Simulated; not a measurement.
# Monolayer T-TaS2, strain +3 %: surface electronic structure, part 2 of 3

Aim: the bands that angle-resolved photoemission would see on monolayer T-TaS2, strain +3 %, and the vacuum level. The plain 1×1 cell leaves out the charge-density wave that the real sheet forms. Spin–orbit coupling is left out of the bands unless a step names it.

DFT, PBEsol, plane-wave PAW, scalar-relativistic; PAW set soft_1.

So far, work function, upper face (eV): step 2 (relaxing the atoms) 4.91.

### 3. Bands by layer (continued)

A(k,E), top over k along the path and E. Zero: Fermi level.

Ten even steps from '0' (0.02 eV⁻¹) to '9' (1.77 eV⁻¹), each cell a mean:
```
320000222358985433342111232123
012222355542224433310000001110
000011111100000121000000000000
000001100000000000001100000000
210000111000000012221000001222
222211001210001233100000000011
111233333233333310000000000111
000011222333233210000000001100
000000000011221112110000121000
000000000014851000112222200000
000000111256465321100011000000
000013445772126777643333100000
011342124423332422367655642110
555212444100000131011222365555
987666432100000124222222236889
124663333334443324556667666521
244223432221112222443445543342
964456553100000134432211112359
344421001232223321122100001243
000000000001110000001321223200
000000000000000000000012210000
000000000000000000000000000000
```
Columns: k along the path (Å⁻¹) from 0 to 2.87; rows upwards: E (eV) from -7.7 to 4.22.

A(k,E), middle over k along the path and E. Zero: Fermi level.

Ten even steps from '0' (0.02 eV⁻¹) to '9' (2.80 eV⁻¹), each cell a mean:
```
521001211235553323342111122235
112222245431113323310000001210
001112111100000111000111110000
113555310000000000124678874211
765321232000000013577766679987
555421112210001245421111111245
444554444332223431000000000244
000123444567676310000000002210
000000000113532223211000121000
000000000001110000122222200000
000000000011011100000000000000
000000001220001222111000000000
000110011101110100112111110000
111000111000000010000011111111
443322211101110112111111112344
011332122345654322233334433210
111112322321112322221111111111
322234453100000134311000001123
111110001222222221121000000111
000000000001110000001110111000
000000000000000000000001100000
000000000000000000000000000000
```
Columns: k along the path (Å⁻¹) from 0 to 2.87; rows upwards: E (eV) from -7.7 to 4.22.

Peaks of A(k,E) at the labelled points: for each region the eleven nearest the zero at most, each over 6 % of that point's highest, and the highest may be left out; weight and spread sum the levels within three half widths or 0.3 eV, so near peaks share levels. Peaks of the spectral function, the first 40 of 59 rows:

```
point  weight on  E (eV)  A (1/eV)  weight near the peak  rms spread of levels (eV)
    K      total    -5.3     8.077                     6                      0.101
    K      total   -3.52     8.444                     6                      0.083
    K      total     0.9     3.674                     2                          0
    K      total    1.62     6.643                     4                          0
    K      total    4.18     6.427                     4                          0
    K        top   -5.32     2.208                 1.673                      0.103
    K        top    -3.5     2.554                 1.867                      0.086
    K        top     0.9     0.306                 0.144                          0
    K        top    1.62     0.936                  0.57                          0
    K        top    4.18     1.181                 0.736                          0
    K     middle    -5.3     1.495                 1.032                      0.087
    K     middle   -3.54     1.971                 1.263                      0.047
    K     middle     0.9     2.103                 1.163                          0
    K     middle    1.62     3.582                 2.159                          0
    K     middle    4.18      2.67                 1.659                          0
    Γ      total   -6.06     3.296                     2                          0
    Γ      total   -4.24     6.497                     4                          0
    Γ      total   -2.46      3.47                     2                          0
    Γ      total   -1.04     6.805                     4                          0
    Γ      total    -0.1     6.931                     4                          0
    Γ      total    0.64     3.778                     2                          0
    Γ      total    4.06     7.952                     6                      0.132
    Γ        top   -6.06     0.818                   0.5                          0
    Γ        top   -4.24      1.14                 0.694                          0
    Γ        top   -2.46     1.018                 0.594                          0
    Γ        top   -1.04      2.43                 1.488                          0
    Γ        top    -0.1     0.662                 0.308                          0
    Γ        top    0.64     0.816                 0.458                          0
    Γ        top    4.06     2.326                 1.844                      0.136
    Γ     middle   -6.06     1.246                  0.76                          0
    Γ     middle   -4.24     2.497                 1.549                          0
    Γ     middle   -2.46     0.529                 0.288                          0
    Γ     middle   -1.02     0.479                 0.181                          0
    Γ     middle    -0.1     3.563                 2.189                          0
    Γ     middle    0.62     1.014                 0.475                          0
    Γ     middle    4.04     2.338                 1.512                      0.077
    M      total   -6.72     3.276                     2                          0
    M      total   -4.74     3.922                     4                      0.281
    M      total   -4.14      6.43                     4                      0.051
    M      total    -2.8     3.786                     4                      0.276
```

The DOS has structure finer than the step of the table below, so its rows give means over 1 eV, whole bins alone (the curve runs from -16.4 to 4.97 eV). Peaks (eV: height): total -13.0: 6.34, -5.0: 4.63, -4.1: 6.86, -2.7: 4.18; S 3p -5.0: 3.26, -4.1: 4.10, -2.7: 3.51, -1.9: 2.24; Ta 5d -4.1: 2.45, 0.2: 1.64, 1.6: 1.98, 2.3: 2.88; S 3s -13.0: 5.21; Ta 6s -14.0: 0.270, -13.6: 0.259, 2.3: 0.243, 4.9: 0.344.

* holds the states left over by the projection beside any projected weight of its own. DOS against E, zero at the Fermi level; means over each step; values in states/eV/cell:

```
E (eV)    total     S 3p   Ta 5d     S 3s    Ta 6s   Ta 6p*
   -15   0.0998  0.00225  2.0e-4   0.0556   0.0414   1.5e-4
   -14    0.728   0.0232  0.0197    0.473    0.206  0.00471
   -13     3.16   0.0431   0.423     2.58   0.0923   0.0234
   -12  0.00909   1.5e-4  2.4e-4  0.00851   3.9e-5   1.1e-4
   -11        0        0       0        0        0        0
   -10        0        0       0        0        0        0
    -9        0        0       0        0        0        0
    -8        0        0       0        0        0        0
    -7    0.198    0.110  0.0516  0.00374   0.0296  0.00251
    -6     1.37    0.791   0.340   0.0742    0.149   0.0184
    -5     2.69     1.82   0.669   0.0788   0.0741   0.0562
    -4     3.86     2.47    1.18    0.116   0.0310   0.0613
    -3     2.13     1.72   0.283   0.0572   0.0184   0.0472
    -2     1.65     1.45   0.151   0.0164  0.00262   0.0282
    -1    0.451    0.168   0.252   0.0108  0.00768   0.0116
     0     1.52    0.366    1.07   0.0187   0.0166   0.0468
     1     1.54    0.467    1.01  0.00212  0.00760   0.0526
     2     2.56    0.381    2.03  0.00510   0.0890   0.0530
     3    0.813    0.245   0.412   0.0441  0.00391    0.107
     4     2.07    0.730   0.973   0.0799   0.0136    0.277
```

This run's widths, added to any smearing of the DOS itself: Gaussian 0.6 eV, Lorentzian 0.1 eV plus 0.03 an eV of depth. Table of intensity by binding energy, zero at the Fermi level; values in % of the maximum within 13 eV:

```
binding energy (eV)  21.2 eV  60 eV  150 eV  1486.7 eV  5950 eV
               -1.0    0.867  0.866   0.758      0.770    0.631
               -0.5     3.22   2.75    1.58       2.93     2.56
                0.0     23.2   18.6    8.07       21.3     19.1
                0.5     34.4   28.2    13.9       31.4     27.8
                1.0     15.9   14.2    10.0       13.8     11.7
                1.5     14.8   16.4    20.8       9.60     5.79
                2.0     37.1   43.1    59.2       22.0     11.4
                2.5     52.1   60.1    80.5       32.7     18.4
                3.0     46.5   52.9    68.0       31.1     19.1
                3.5     58.9   62.9    70.2       44.6     31.8
                4.0     98.8   99.2    99.5       76.8     57.6
                4.5     72.2   72.4    73.5       55.5     41.7
                5.0     66.0   69.1    75.4       50.2     37.2
                5.5     50.4   53.5    56.8       41.2     32.4
                6.0     31.5   33.6    35.4       26.8     22.4
                6.5     17.4   18.2    19.0       14.7     12.6
                7.0     6.00   6.42    6.67       5.24     4.49
                7.5     1.97   2.36    2.48       1.99     1.70
                8.0     1.12   1.54    1.62       1.37     1.19
                8.5    0.769   1.27    1.33       1.20     1.08
                9.0    0.573   1.18    1.24       1.20     1.11
                9.5    0.448   1.23    1.29       1.33     1.26
               10.0    0.362   1.41    1.47       1.60     1.56
               10.5    0.299   1.80    1.87       2.14     2.10
               11.0    0.252   2.61    2.70       3.19     3.17
               11.5        -   4.55    4.70       5.67     5.66
               12.0        -   11.4    11.8       14.3     14.3
               12.5        -   40.7    42.1       51.5     51.4
               13.0        -   79.7    80.9        101      101
               13.5        -   54.2    55.1       69.3     70.7
               14.0        -   24.1    25.7       31.4     33.5
               14.5        -   12.2    13.4       16.1     17.9
               15.0        -   5.33    5.82       7.02     7.74
               15.5        -   2.50    2.67       3.22     3.43
               16.0        -   1.53    1.61       1.94     2.03
```

Maxima picked by a test of local sharpness, so broad peaks and shoulders can be missing; peaks within 0.45 eV of a curve's cut are left out. Valence peaks, by row:

```
photon energy (eV)  binding energy (eV)  height (% of the maximum within 13 eV)  main shell  its share (%)
              21.2                 5.05                                   66.25        S 3p           52.9
              21.2                 4.05                                     100       Ta 5d          53.89
              21.2                 2.65                                   53.78        S 3p          73.77
              21.2                 0.35                                   36.27       Ta 5d          84.95
                60                13.05                                   80.67        S 3s          85.76
                60                 5.05                                   69.48        S 3p          63.58
                60                 4.05                                     100        S 3p          57.86
                60                 2.65                                   61.93        S 3p          80.75
                60                  0.4                                   29.52       Ta 5d          73.78
               150                13.05                                   81.75        S 3s          96.67
               150                 5.05                                   75.82        S 3p          92.07
               150                    4                                     100        S 3p          91.67
               150                 2.65                                   82.32        S 3p             96
               150                 0.45                                   14.11        S 3p          77.64
              1487                13.05                                   102.5        S 3s          84.99
              1487                  5.1                                   50.59       Ta 5d           58.6
              1487                 4.05                                    77.8       Ta 5d          66.33
              1487                  2.7                                    34.3        S 3p          52.42
              1487                 0.35                                   33.21       Ta 5d          88.83
              5950                13.05                                   102.7        S 3s          84.73
              5950                  5.1                                   37.68       Ta 5d          72.92
              5950                 4.05                                   58.54       Ta 5d          81.69
              5950                 2.75                                   19.87       Ta 5d          62.85
              5950                 0.35                                   29.57       Ta 5d          92.45
```

From the Fermi level. The planar mean, electrostatic potential by z:

```
z (Å)  planar mean, electrostatic potential (eV)
    0                                       5.10
    1                                       5.10
    2                                       5.10
    3                                       5.10
    4                                       5.10
    5                                       5.08
    6                                       4.73
    7                                      -3.11
    8                                      -7.70
    9                                      -14.6
   10                                      -7.85
   11                                      -1.94
   12                                       4.80
   13                                       5.08
   14                                       5.10
   15                                       5.10
   16                                       5.10
   17                                       5.10
```

Measured cost: 7.8 s on 4 threads of Arm Neoverse V1, shared host (SCF, states at listed k-points and DOS, PBEsol, spin-polarised, TaS2, 3 atoms, k-mesh 12×12×1, cutoff 420 eV).

[end of part 2 of 3]

[Logs are printed without paths, hosts, clocks, repeated set-up lines and the standing remarks that a program may print on its own settings, such as how far it seeks lower states.]

[Hosts, paths, dates, database ids (printed as entryN), source tags and the programs' standing remarks are cut or masked in the printed files.]

[Maps of the electrostatic potential energy from the program leave out the sawtooth potential of an applied field or a dipole correction, so their vacuum need not be flat; work functions include it.]
